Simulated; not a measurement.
## ScIn3: spectral function in the small cell's zone

How much of the parent's band structure survives the superstructure in ScIn3?

Calculated with an electronic-structure code; DFT, r2SCAN, plane-wave PAW, default files, scalar-relativistic, in the first sound run; inputs show where later runs differ.

**1. The structure**

The structure is cubic, space group Pm-3m (No. 221). Conventional cell: a = 4.460 Å, b = 4.460 Å, c = 4.460 Å, α = 90.00°, β = 90.00°, γ = 90.00°. Nearest to In lie 8 In at 3.15 Å and 4 Sc at 3.15 Å. Sc has 12 In at 3.15 Å nearest. Farther neighbours are not listed.

Coordinates:

```cif
data_structure
_symmetry_space_group_name_H-M 'Pm-3m'
_symmetry_Int_Tables_number 221
_cell_length_a 4.4600
_cell_length_b 4.4600
_cell_length_c 4.4600
_cell_angle_alpha 90.000
_cell_angle_beta 90.000
_cell_angle_gamma 90.000
_cell_volume 88.72
loop_
_atom_site_label
_atom_site_type_symbol
_atom_site_symmetry_multiplicity
_atom_site_Wyckoff_symbol
_atom_site_fract_x
_atom_site_fract_y
_atom_site_fract_z
_atom_site_occupancy
In1 In 3 c 0.50000 0.50000 0.00000 1
Sc1 Sc 1 a 0.00000 0.00000 0.00000 1
```

**2. Unfolding onto the small cell**

The supercell folds the bands of 4 small cells together. Projecting each state on the small cell's wave vectors undoes that and gives the initial-state part of what angle-resolved photoemission maps, without matrix elements.

input.yaml

```yaml
crystal:
  lattice:
    - [4.46, 0.0, 0.0]
    - [0.0, 4.46, 0.0]
    - [0.0, 0.0, 4.46]
  atoms:
    - { symbol: In, position: [0.5, 0.5, 0.0] }
    - { symbol: In, position: [0.5, 0.0, 0.5] }
    - { symbol: In, position: [0.0, 0.5, 0.5] }
    - { symbol: Sc, position: [0.0, 0.0, 0.0] }
kpoints:
  mp_grid: { grid: [8, 8, 8] }
  band_path:
    path:
      - [[0.0, 0.0, 0.0], [0.0, 0.5, 0.0], [0.5, 0.5, 0.0], [0.0, 0.0, 0.0], [0.5, 0.5, 0.5], [0.0, 0.5, 0.0]]
      - [[0.5, 0.5, 0.5], [0.5, 0.5, 0.0]]
    npoints: 8
scf:
  occupations: { method: fermi_dirac, width: 0.05 }
  n_extra_bands: 10
hamiltonian:
  xc: r2scan
  pseudopotentials: { kind: paw }
output:
  forces: true
  stress: true
  dos:
    projected: true
    de: 0.05
    e_range: [-30, 12]
    nscf_kmesh: { grid: [12, 12, 12] }
  fatbands: true
  eigenstates:
    kpoints:
      - [0.0, 0.0, 0.0]
      - [0.0, 0.08333333, 0.0]
      - [0.0, 0.16666667, 0.0]
      - [0.0, 0.25, 0.0]
      - [0.0, 0.33333333, 0.0]
      - [0.0, 0.41666667, 0.0]
      # [... 44 more points ...]
      - [0.16666667, 0.0, 0.0]
      - [0.08333333, 0.0, 0.0]
    e_range: [-9.0, 4.0]
    unfold: { supercell_matrix: [[-1, 1, 1], [1, -1, 1], [1, 1, -1]] }
```

Run with:

```sh
> dft run input.yaml --threads 4 --pin off --max-ram 10240MiB --backend cpu --events-out ev --progress --plain --runs-dir out
```

Numbers of over 12 decimals in the logs are rounded to 6 here.

The program printed:

```text
scf.n_extra_bands = 10 over 25 filled bands (N_el = 50.0): the run solves 35 bands
Engine: dft, x86_64-unknown-linux-gnu
Pseudopotentials: kind: paw
Pseudopotential: In, paw, valence charge 13, recommended cutoff 500 eV (meta_gga), In.paw
Pseudopotential: Sc, paw, valence charge 11, recommended cutoff 500 eV (meta_gga), Sc.paw
Functional definition: r2SCAN
  parameter k0 = 0.174
  parameter k1 = 0.065
  parameter a1 = 4.9479
  exchange = r2scan_x(k0 = k0, k1 = k1, a1 = a1)
  correlation = r2scan_c
Crystal: 4 atoms, lattice volume = 88.717 Å³
Basis set: ecut = 500 eV, 2301 PW (Γ), exchange–correlation on 144×144×144 points (64 copies of the dense FFT grid, shifted against one another)
Bands: 35, of which v1, the nominal top of the filled ones, is band 25 counted from 1 (24 counted from 0)
Symmetry: 48 space group operations
Space group: Pm-3m (ITA 221), of the structure as read, at distance tolerance 4.5e-5 Å
k-points: 35 of 512
Non-local potential: In, projectors of the file, l = 0: 2, l = 1: 2, l = 2: 2, l = 3: 2
Non-local potential: Sc, projectors of the file, l = 0: 3, l = 1: 2, l = 2: 3, l = 3: 1
PAW form: soft (Blöchl's): semilocal exchange-correlation on the pseudo side does not see the compensation charge
PAW frozen core: In, regenerated for the run's functional (the file was generated under x = pbe(κ = 0.804, μ = 0.219515), c = pbe(β = 0.066725))
PAW frozen core: Sc, regenerated for the run's functional (the file was generated under x = pbe(κ = 0.804, μ = 0.219515), c = pbe(β = 0.066725))
PAW one-centre angular grid: In, 590 points (default); XC on 289 of its mesh's 2783 points in the sphere
PAW one-centre angular grid: Sc, 590 points (default); XC on 160 Gauss nodes
Initial density: superposition of atomic densities (neutral atoms: chi_scale 0, normalization atom), corrected by the library's trained network
Initial wavefunctions: pseudopotential atomic-orbital guess
Functional: x = r2scan, c = r2scan; τ floored in thin density (d = 2e-4 eV/Å³)
SCF iter   1: F=—  HF=-18977.630548 eV  |F-HF|=—  |Δ(HF+E_count)|=         —  Δρ=1.09e-2  dr2=1.14e-1  dr2_τ=1.74e-2  ethr=1.77e-3  ⟨swp⟩=5.6  Hψ=5170  notcnv=0  defer=22
preconditioner: auto → Kerker (q_TF=auto, 2.480 Å⁻¹)  [metal: Δε(μ)=0.041 eV  Ē_g=15.807 eV  σ=0.050 eV  W_gap=0.20  n_scr=26 (ndim 8)  ℏωp=25.5 eV  f_vac=0.000  D(μ)=1.29/eV (n_scr^D=6)]
SCF iter   2: F=—  HF=-18977.665135 eV  |F-HF|=—  |Δ(HF+E_count)|=   3.46e-2  Δρ=4.01e-3  dr2=1.44e-2  dr2_τ=8.84e-4  ethr=2.29e-4  ⟨swp⟩=3.3  Hψ=2643  notcnv=0  defer=101
SCF iter   3: F=—  HF=-18977.663862 eV  |F-HF|=—  |Δ(HF+E_count)|=   1.27e-3  Δρ=1.49e-3  dr2=3.18e-3  dr2_τ=6.94e-5  ethr=2.88e-5  ⟨swp⟩=3.0  Hψ=2191  notcnv=0  defer=101
SCF iter   4: F=—  HF=-18977.664195 eV  |F-HF|=—  |Δ(HF+E_count)|=   3.33e-4  Δρ=4.54e-4  dr2=4.28e-4  dr2_τ=2.81e-6  ethr=6.36e-6  ⟨swp⟩=2.0  Hψ=1475  notcnv=0  defer=101
SCF iter   5: F=—  HF=-18977.664255 eV  |F-HF|=—  |Δ(HF+E_count)|=   6.03e-5  Δρ=1.09e-4  dr2=1.76e-5  dr2_τ=9.76e-7  ethr=8.56e-7  ⟨swp⟩=2.0  Hψ=1340  notcnv=0  defer=101
SCF iter   6: F=—  HF=-18977.664267 eV  |F-HF|=—  |Δ(HF+E_count)|=   1.16e-5  Δρ=3.45e-5  dr2=1.48e-6  dr2_τ=3.70e-8  ethr=3.52e-8  ⟨swp⟩=2.0  Hψ=1335  notcnv=0  defer=101
SCF iter   7: F=-18977.664268 eV  HF=-18977.664268 eV  |F-HF|=4.64e-8  |Δ(HF+E_count)|=   1.41e-6  Δρ=9.00e-6  dr2=8.00e-8  dr2_τ=1.17e-9  ethr=2.00e-10  ⟨swp⟩=8.3  Hψ=6399  notcnv=0
SCF 1 converged in 7 iterations: F = -18977.664268 eV  dr2 = 8.00e-8
  greatest PAW one-centre occupation: 0.998 electrons in one spin orbital (limit 2), on the Sc atom at site 3 (counted from 0), in its partial waves of l = 0
NSCF: frozen V_eff on 50 k-points
NSCF: frozen V_eff on 84 k-points
[...]
SCF converged after 7 iterations
Free energy (F): -18977.664268 eV
Harris-Foulkes:  -18977.664268 eV  (|F-HF|=4.64e-8)
Internal energy: -18977.652349 eV  (E = F + TS)
E sigma→0 (E₀):  -18977.658309 eV
Entropy (-TS):   -0.011919 eV (-2.980 meV/atom)
Fermi energy:    12.382701 eV
--- Per-component energies (eV) ---
  E_band       = -173.736042
  E_kinetic    = 992.896474
  E_local      = -3737.876860  (includes V_loc(G=0)·N_el)
  E_nonlocal   = 1182.471441
  E_hartree    = 1439.682203
  E_xc         = -706.676783
  E_vxc        = -467.794529  (∫ρ·V_xc dr)
  E_paw        = -13514.019253  (= ΣΔE_a)
  E_vpaw       = -1055.192128  (= ΣTr[D̂ρ^β])
  E_aug_tail   = 0.000028  (compensation charges beyond the density's cutoff)
  E_vtau       = 32.399816  (kinetic-family band-sum trace: ∫τ·v_τ [+ j·A + Jᵃ·Aᵃ] dr)
  E_ewald      = -4636.787746
  E_core_change = 2.658146  (= ΣΔE_core)
  E_smearing   = -0.011919  (= −TS)
  E_closure    = -0.000000  (closes the sum)
  Σ components = -18977.664268   (vs F -18977.664268, Δ=0.00e0)
--- Forces (eV/Å), atoms counted from 1 ---
  atom   1  In     0.00000000    -0.00000000     0.00000000
  atom   2  In     0.00000000    -0.00000000     0.00000000
  atom   3  In     0.00000000     0.00000000     0.00000000
  atom   4  Sc    -0.00000000     0.00000000     0.00000000
  max |Σ_I F_I| component: 8.94e-29 eV/Å
--- Stress (GPa, compression-positive) ---
        1.481570       0.000000       0.000000
       -0.000000       1.481570       0.000000
       -0.000000       0.000000       1.481570
  P = ⅓ Tr σ = 1.4816 GPa (14.816 kbar)
--- Band table (eV; the first three rows and the last of 35) ---
  k-point 0: bands = [... 21 lower, 9.7073, 10.1130, 10.1130, 10.1130, 13.7940, 13.7940, 13.7940, 15.1121, ... 6 higher]
  k-point 1: bands = [... 21 lower, 9.8105, 10.1994, 10.1994, 11.2988, 13.6954, 13.6954, 13.7961, 14.7607, ... 6 higher]
  k-point 2: bands = [... 21 lower, 10.1236, 10.4170, 10.4170, 12.3299, 13.5328, 13.5328, 13.5495, 13.8012, ... 6 higher]
  k-point 34: bands = [... 21 lower, 7.2291, 7.9450, 8.9920, 8.9920, 8.9920, 13.9057, 14.4032, 14.4032, ... 6 higher]
```

Run time: 8.6 s. Hardware: 4 threads of Intel Xeon Platinum 8488C (Sapphire Rapids), shared host; peak memory 0.78 GiB; 32 s of CPU time.

This step gave:

```
free energy                                    : -18977.6643 eV
energy at zero smearing                        : -18977.6583 eV
smearing term TS                               : 0.01192 eV
Fermi energy                                   : 12.38 eV
symmetry operations                            : 48
pressure                                       : 1.482 GPa
zero of energy                                 : Fermi level
share of occupied states in no projected shell : 0.0016 of the occupied states in the window
DOS at the Fermi level                         : 1.835 states/eV/cell
```

A(k,E), total over k along the path and E. Zero: Fermi level.

Ten even steps from '_' (0.00 eV⁻¹) to '@' (1.71 eV⁻¹), each cell a mean:
```
::........::++++::--::==::..__..::::..::--****==____::----**
______________::==++==..::----..____..::::::..====..--____..
__________......::..--++==::....__....--==++++==**##::__::..
++++--++++****==__..::--::..__::++==..::____..__..==@@@@%%**
____..__::____::..__--______....____..____________::..--..__
________..______----::______..____________________....::____
__________..____::==..--::__________..____________::::..____
__________::____::::==....__________________________==__..__
______..____::::##@@..__________________::______..--**--____
____..__..__::%%++--..__________________________--==--%%%%==
____________**::__________________________::__..==::____==@@
____________....____--____________________==::**--::______..
____________--..____....____________________==--..__________
______________________::____________________::__::__________
__________==________________________________..--____________
____________________________________________**..____________
________..::________....__________________--________________
________::____________--..__________________________________
________::________________________________::________________
______::::____________..--______________--__________________
______::________________::..____________..__________________
__________________________--__________..::__________________
```
Columns: k along the path (Å⁻¹) from 0 to 6.32 (not evenly spaced); rows upwards: E (eV) from -8.70 to 3.14.

The electronic bands at the labelled points (eV, zero at the Fermi level; # counts the bands kept):

```csv
point,#3,#4,#5,#6,#7,#8,#9,#10
Γ,-2.67,-2.27,-2.27,-2.27,1.42,1.42,1.42,2.73
halfway,-2.25,-1.96,-1.96,-0.05,1.16,1.16,1.17,1.42
X,-1.64,-1.64,-1.02,-0.91,1.14,1.14,1.40,1.43
halfway,-4.26,-2.60,-1.16,-0.01,0.87,1.04,1.66,1.84
M,-6.30,-4.43,-0.46,-0.46,1.23,1.72,1.79,2.01
halfway,-4.90,-1.59,-1.20,-0.34,0.32,1.09,2.20,2.23
Γ,-2.67,-2.27,-2.27,-2.27,1.42,1.42,1.42,2.73
halfway,-4.96,-3.74,-1.15,-1.15,1.06,1.65,1.65,2.20
R,-5.15,-4.43,-3.39,-3.39,-3.39,1.53,2.02,2.02
halfway,-4.25,-2.91,-2.53,-1.96,0.12,1.71,2.04,2.23
X,-1.64,-1.64,-1.02,-0.91,1.14,1.14,1.40,1.43
jump to R,-5.15,-4.43,-3.39,-3.39,-3.39,1.53,2.02,2.02
halfway,-5.89,-3.98,-1.95,-1.92,-1.92,1.81,1.90,2.87
M,-6.30,-4.43,-0.46,-0.46,1.23,1.72,1.79,2.01
```

Of the projections kept (In s, In p, Sc s, Sc d, not projected), the largest for each band there; the rest of the weight can lie on other orbitals:

```
point         #3         #4         #5         #6         #7         #8         #9        #10
    Γ  In s 0.59  In p 0.98  In p 0.98  In p 0.98  Sc d 0.97  Sc d 0.97  Sc d 0.97  Sc s 0.52
    X  In p 0.61  In p 0.61  Sc d 0.63  In s 0.99  In p 0.93  In p 0.93  Sc d 0.77  Sc d 0.98
    M  In s 0.53  In p 0.75  Sc d 0.63  Sc d 0.63  Sc d 0.47  Sc d 0.83  Sc d 0.96  In p 0.97
    Γ  In s 0.59  In p 0.98  In p 0.98  In p 0.98  Sc d 0.97  Sc d 0.97  Sc d 0.97  Sc s 0.52
    R  In s 0.76  In p 0.99  In p 0.98  In p 0.98  In p 0.98  Sc s 0.97  Sc d 1.00  Sc d 1.00
    X  In p 0.61  In p 0.61  Sc d 0.63  In s 0.99  In p 0.93  In p 0.93  Sc d 0.77  Sc d 0.98
```

Peaks of A(k,E) at the labelled points: for each region the eleven nearest the zero at most, each over 6 % of that point's highest, and the highest may be left out; weight and spread sum the levels within three half widths or 0.3 eV, so near peaks share levels. Peaks of the spectral function:

| point | weight on | E (eV) | A (1/eV) | weight near the peak | rms spread of levels (eV) |
| --- | --- | --- | --- | --- | --- |
| Γ | total | -2.68 | 0.426 | 0.106 | 0 |
| Γ | total | 1.42 | 2.637 | 0.67 | 0 |
| Γ | total | 2.74 | 0.212 | 0.036 | 0 |
| Γ | total | 3.1 | 1.391 | 0.348 | 0 |
| X | total | -2.68 | 2.65 | 0.631 | 0 |
| X | total | -2.28 | 3.981 | 0.991 | 0 |
| X | total | 1.42 | 3.067 | 0.777 | 0 |
| X | total | 2.74 | 1.37 | 0.321 | 0 |
| X | total | 3.1 | 2.244 | 0.551 | 0 |
| U | total | -4.9 | 0.626 | 0.156 | 0 |
| U | total | -1.6 | 3.293 | 0.798 | 0 |
| U | total | -1.2 | 2.757 | 0.662 | 0 |
| U | total | -0.34 | 2.533 | 0.627 | 0 |
| U | total | 0.32 | 0.666 | 0.153 | 0 |
| U | total | 1.08 | 0.698 | 0.166 | 0 |
| U | total | 2.22 | 2.697 | 0.696 | 0.013 |
| U | total | 2.92 | 1.647 | 0.403 | 0 |
| K | total | -4.9 | 0.626 | 0.156 | 0 |
| K | total | -1.6 | 3.293 | 0.798 | 0 |
| K | total | -1.2 | 2.757 | 0.662 | 0 |
| K | total | -0.34 | 2.533 | 0.627 | 0 |
| K | total | 0.32 | 0.666 | 0.153 | 0 |
| K | total | 1.08 | 0.698 | 0.166 | 0 |
| K | total | 2.22 | 2.697 | 0.696 | 0.013 |
| K | total | 2.92 | 1.647 | 0.403 | 0 |
| L | total | -5.16 | 2.984 | 0.75 | 0 |
| L | total | -4.44 | 1.049 | 0.25 | 0 |
| L | total | -3.4 | 2.957 | 0.75 | 0 |
| L | total | 1.52 | 1.054 | 0.25 | 0 |
| L | total | 2.02 | 2.038 | 0.5 | 0 |
| L | total | 2.94 | 2.966 | 0.75 | 0 |
| W | total | -1.64 | 3.437 | 0.85 | 0 |
| W | total | -0.92 | 2.568 | 0.885 | 0.057 |
| W | total | 1.14 | 3.788 | 1.387 | 0.13 |
| W | total | 1.4 | 2.153 | 1.387 | 0.13 |
| W | total | 2.44 | 1.923 | 0.469 | 0 |
| W | total | 3.2 | 2.322 | 0.566 | 0 |

The DOS has structure finer than the step of the table below, so its rows give means over 2 eV, whole bins alone (the curve runs from -30.0 to 4.72 eV). Peaks (eV: height): total -29.8: 59.0, -15.3: 66.4; In 5p -2.2: 1.47, 0.8: 1.01, 3.4: 1.36, 4.3: 1.27; In 5s -5.2: 0.666, 1.4: 0.458, 2.2: 0.728, 3.0: 0.964; Sc 3d 1.7: 6.27, 2.3: 2.53; Sc 4s 1.8: 0.412, 2.3: 0.312, 3.7: 0.226, 4.3: 0.205.

* holds the states left over by the projection beside any projected weight of its own. Table of DOS by E, zero at the Fermi level; means over each step; 7 of 8 lines; values in states/eV/cell:

```
E (eV)  total   In 5p   In 5s    Sc 3d    Sc 4s   Sc 4p*    In 4d
   -18      0       0       0        0        0        0        0
   -16   14.4  0.0440  0.0184   0.0142  0.00588  0.00133     14.3
   -14  0.650  8.4e-4  8.7e-5   4.0e-5   8.5e-7   1.2e-5    0.649
   -12      0       0       0        0        0        0        0
   -10  0.333  0.0999   0.178  0.00164   0.0504  0.00170  0.00112
    -8  0.742   0.343   0.331   0.0244   0.0319  0.00636  0.00541
    -6   1.15   0.508   0.514   0.0739   0.0290   0.0113   0.0151
    -4   1.12   0.622   0.318    0.130   0.0275   0.0110   0.0106
    -2   1.92    1.20   0.181    0.485   0.0222   0.0215   0.0149
     0   1.78   0.673   0.279    0.755   0.0265   0.0358   0.0108
     2   3.90   0.667   0.452     2.51    0.138    0.127   0.0128
```

Simulated valence spectra by photon energy, shown to 13 eV, since a deeper line would dwarf them at some energies; the 100 % can be that line's tail at the edge; this run's widths, added to any smearing of the DOS itself: Gaussian 0.15 eV, Lorentzian 0.05 eV plus 0.05 an eV of depth. Table of intensity by binding energy, zero at the Fermi level; values in % of the maximum within 13 eV:

| binding energy (eV) | 21.2 eV | 60 eV | 1486.7 eV | 5414.7 eV | 5950 eV |
| --- | --- | --- | --- | --- | --- |
| -1.0 | 1.00 | 2.64 | 2.68 | 3.04 | 2.81 |
| -0.5 | 1.96 | 3.26 | 3.10 | 4.02 | 3.77 |
| 0.0 | 43.7 | 25.3 | 16.1 | 46.0 | 45.8 |
| 0.5 | 68.0 | 37.8 | 17.5 | 43.6 | 42.8 |
| 1.0 | 81.8 | 43.5 | 22.5 | 56.4 | 55.2 |
| 1.5 | 83.9 | 41.4 | 27.4 | 69.9 | 68.3 |
| 2.0 | 71.5 | 30.9 | 29.9 | 77.2 | 75.4 |
| 2.5 | 53.3 | 22.3 | 28.4 | 75.8 | 74.2 |
| 3.0 | 41.2 | 17.9 | 26.9 | 73.8 | 72.6 |
| 3.5 | 33.7 | 15.7 | 26.0 | 72.8 | 71.9 |
| 4.0 | 23.0 | 13.6 | 22.6 | 64.6 | 64.2 |
| 4.5 | 20.0 | 14.0 | 24.2 | 72.0 | 71.9 |
| 5.0 | 22.2 | 16.3 | 29.8 | 92.1 | 92.2 |
| 5.5 | 20.5 | 15.8 | 31.5 | 96.6 | 96.7 |
| 6.0 | 18.9 | 14.9 | 33.0 | 99.8 | 99.7 |
| 6.5 | 16.1 | 13.7 | 30.0 | 86.4 | 86.1 |
| 7.0 | 13.0 | 13.0 | 25.5 | 67.7 | 67.2 |
| 7.5 | 11.5 | 13.5 | 24.7 | 62.5 | 61.9 |
| 8.0 | 9.72 | 14.2 | 25.3 | 61.7 | 61.0 |
| 8.5 | 9.34 | 15.6 | 28.5 | 69.7 | 68.9 |
| 9.0 | 7.57 | 17.0 | 29.2 | 67.2 | 66.3 |
| 9.5 | 5.02 | 18.8 | 28.3 | 56.3 | 55.1 |
| 10.0 | 2.91 | 21.5 | 28.2 | 46.2 | 44.5 |
| 10.5 | 1.30 | 25.3 | 28.4 | 33.7 | 31.4 |
| 11.0 | 0.638 | 30.9 | 32.1 | 29.1 | 26.2 |
| 11.5 | - | 39.2 | 39.9 | 33.3 | 29.4 |
| 12.0 | - | 51.7 | 52.1 | 41.9 | 36.8 |
| 12.5 | - | 71.2 | 71.4 | 56.5 | 49.5 |

Maxima picked by a test of local sharpness, so broad peaks and shoulders can be missing; peaks within 0.45 eV of a curve's cut are left out. Valence peaks, by row:

```csv
photon energy (eV),binding energy (eV),height (% of the maximum within 13 eV),main shell,its share (%)
21.2,5.15,22.46,In 5p,50.84
21.2,1.7,81.77,Sc 3d,62.78
21.2,1.25,100,Sc 3d,73.07
21.2,0.15,81.14,Sc 3d,79.08
60,15.35,2903,In 4d,99.96
60,5.15,16.77,In 4d,47.05
60,1.2,51.82,Sc 3d,86.82
60,0.15,45.18,Sc 3d,86.7
1487,15.35,2887,In 4d,99.92
1487,8.8,29.54,In 4d,47.67
1487,6,33.07,In 5s,49.37
1487,2.2,30.18,In 5p,59.6
1487,1.3,28.19,In 5p,53.51
1487,0.15,25.94,In 5s,40.13
5415,15.35,2238,In 4d,99.71
5415,8.7,71.22,In 5s,67.16
5415,5.95,100,In 5s,72.68
5415,5.25,97.65,In 5s,74.85
5415,3.2,75.27,In 5s,46.17
5415,2.2,78.83,In 5p,62.28
5415,1.3,71.7,In 5p,57.42
5415,0.15,76.31,In 5s,60.47
5950,15.35,1951,In 4d,99.67
5950,8.7,70.47,In 5s,69.4
5950,5.95,100,In 5s,74.31
5950,5.25,97.82,In 5s,76.39
5950,3.2,74.18,In 5s,47.89
5950,2.2,77,In 5p,61.46
5950,1.3,70.16,In 5p,56.57
5950,0.15,75.92,In 5s,62.14
```

(Part 1 of 2 ends here.)

[Logs are printed without paths, hosts, clocks, repeated set-up lines and the standing remarks that a program may print on its own settings, such as how far it seeks lower states.]

[Hosts, paths, dates, database ids (printed as entryN), source tags and the programs' standing remarks are cut or masked in the printed files.]

[Maps of the electrostatic potential energy from the program leave out the sawtooth potential of an applied field or a dipole correction, so their vacuum need not be flat; work functions include it.]
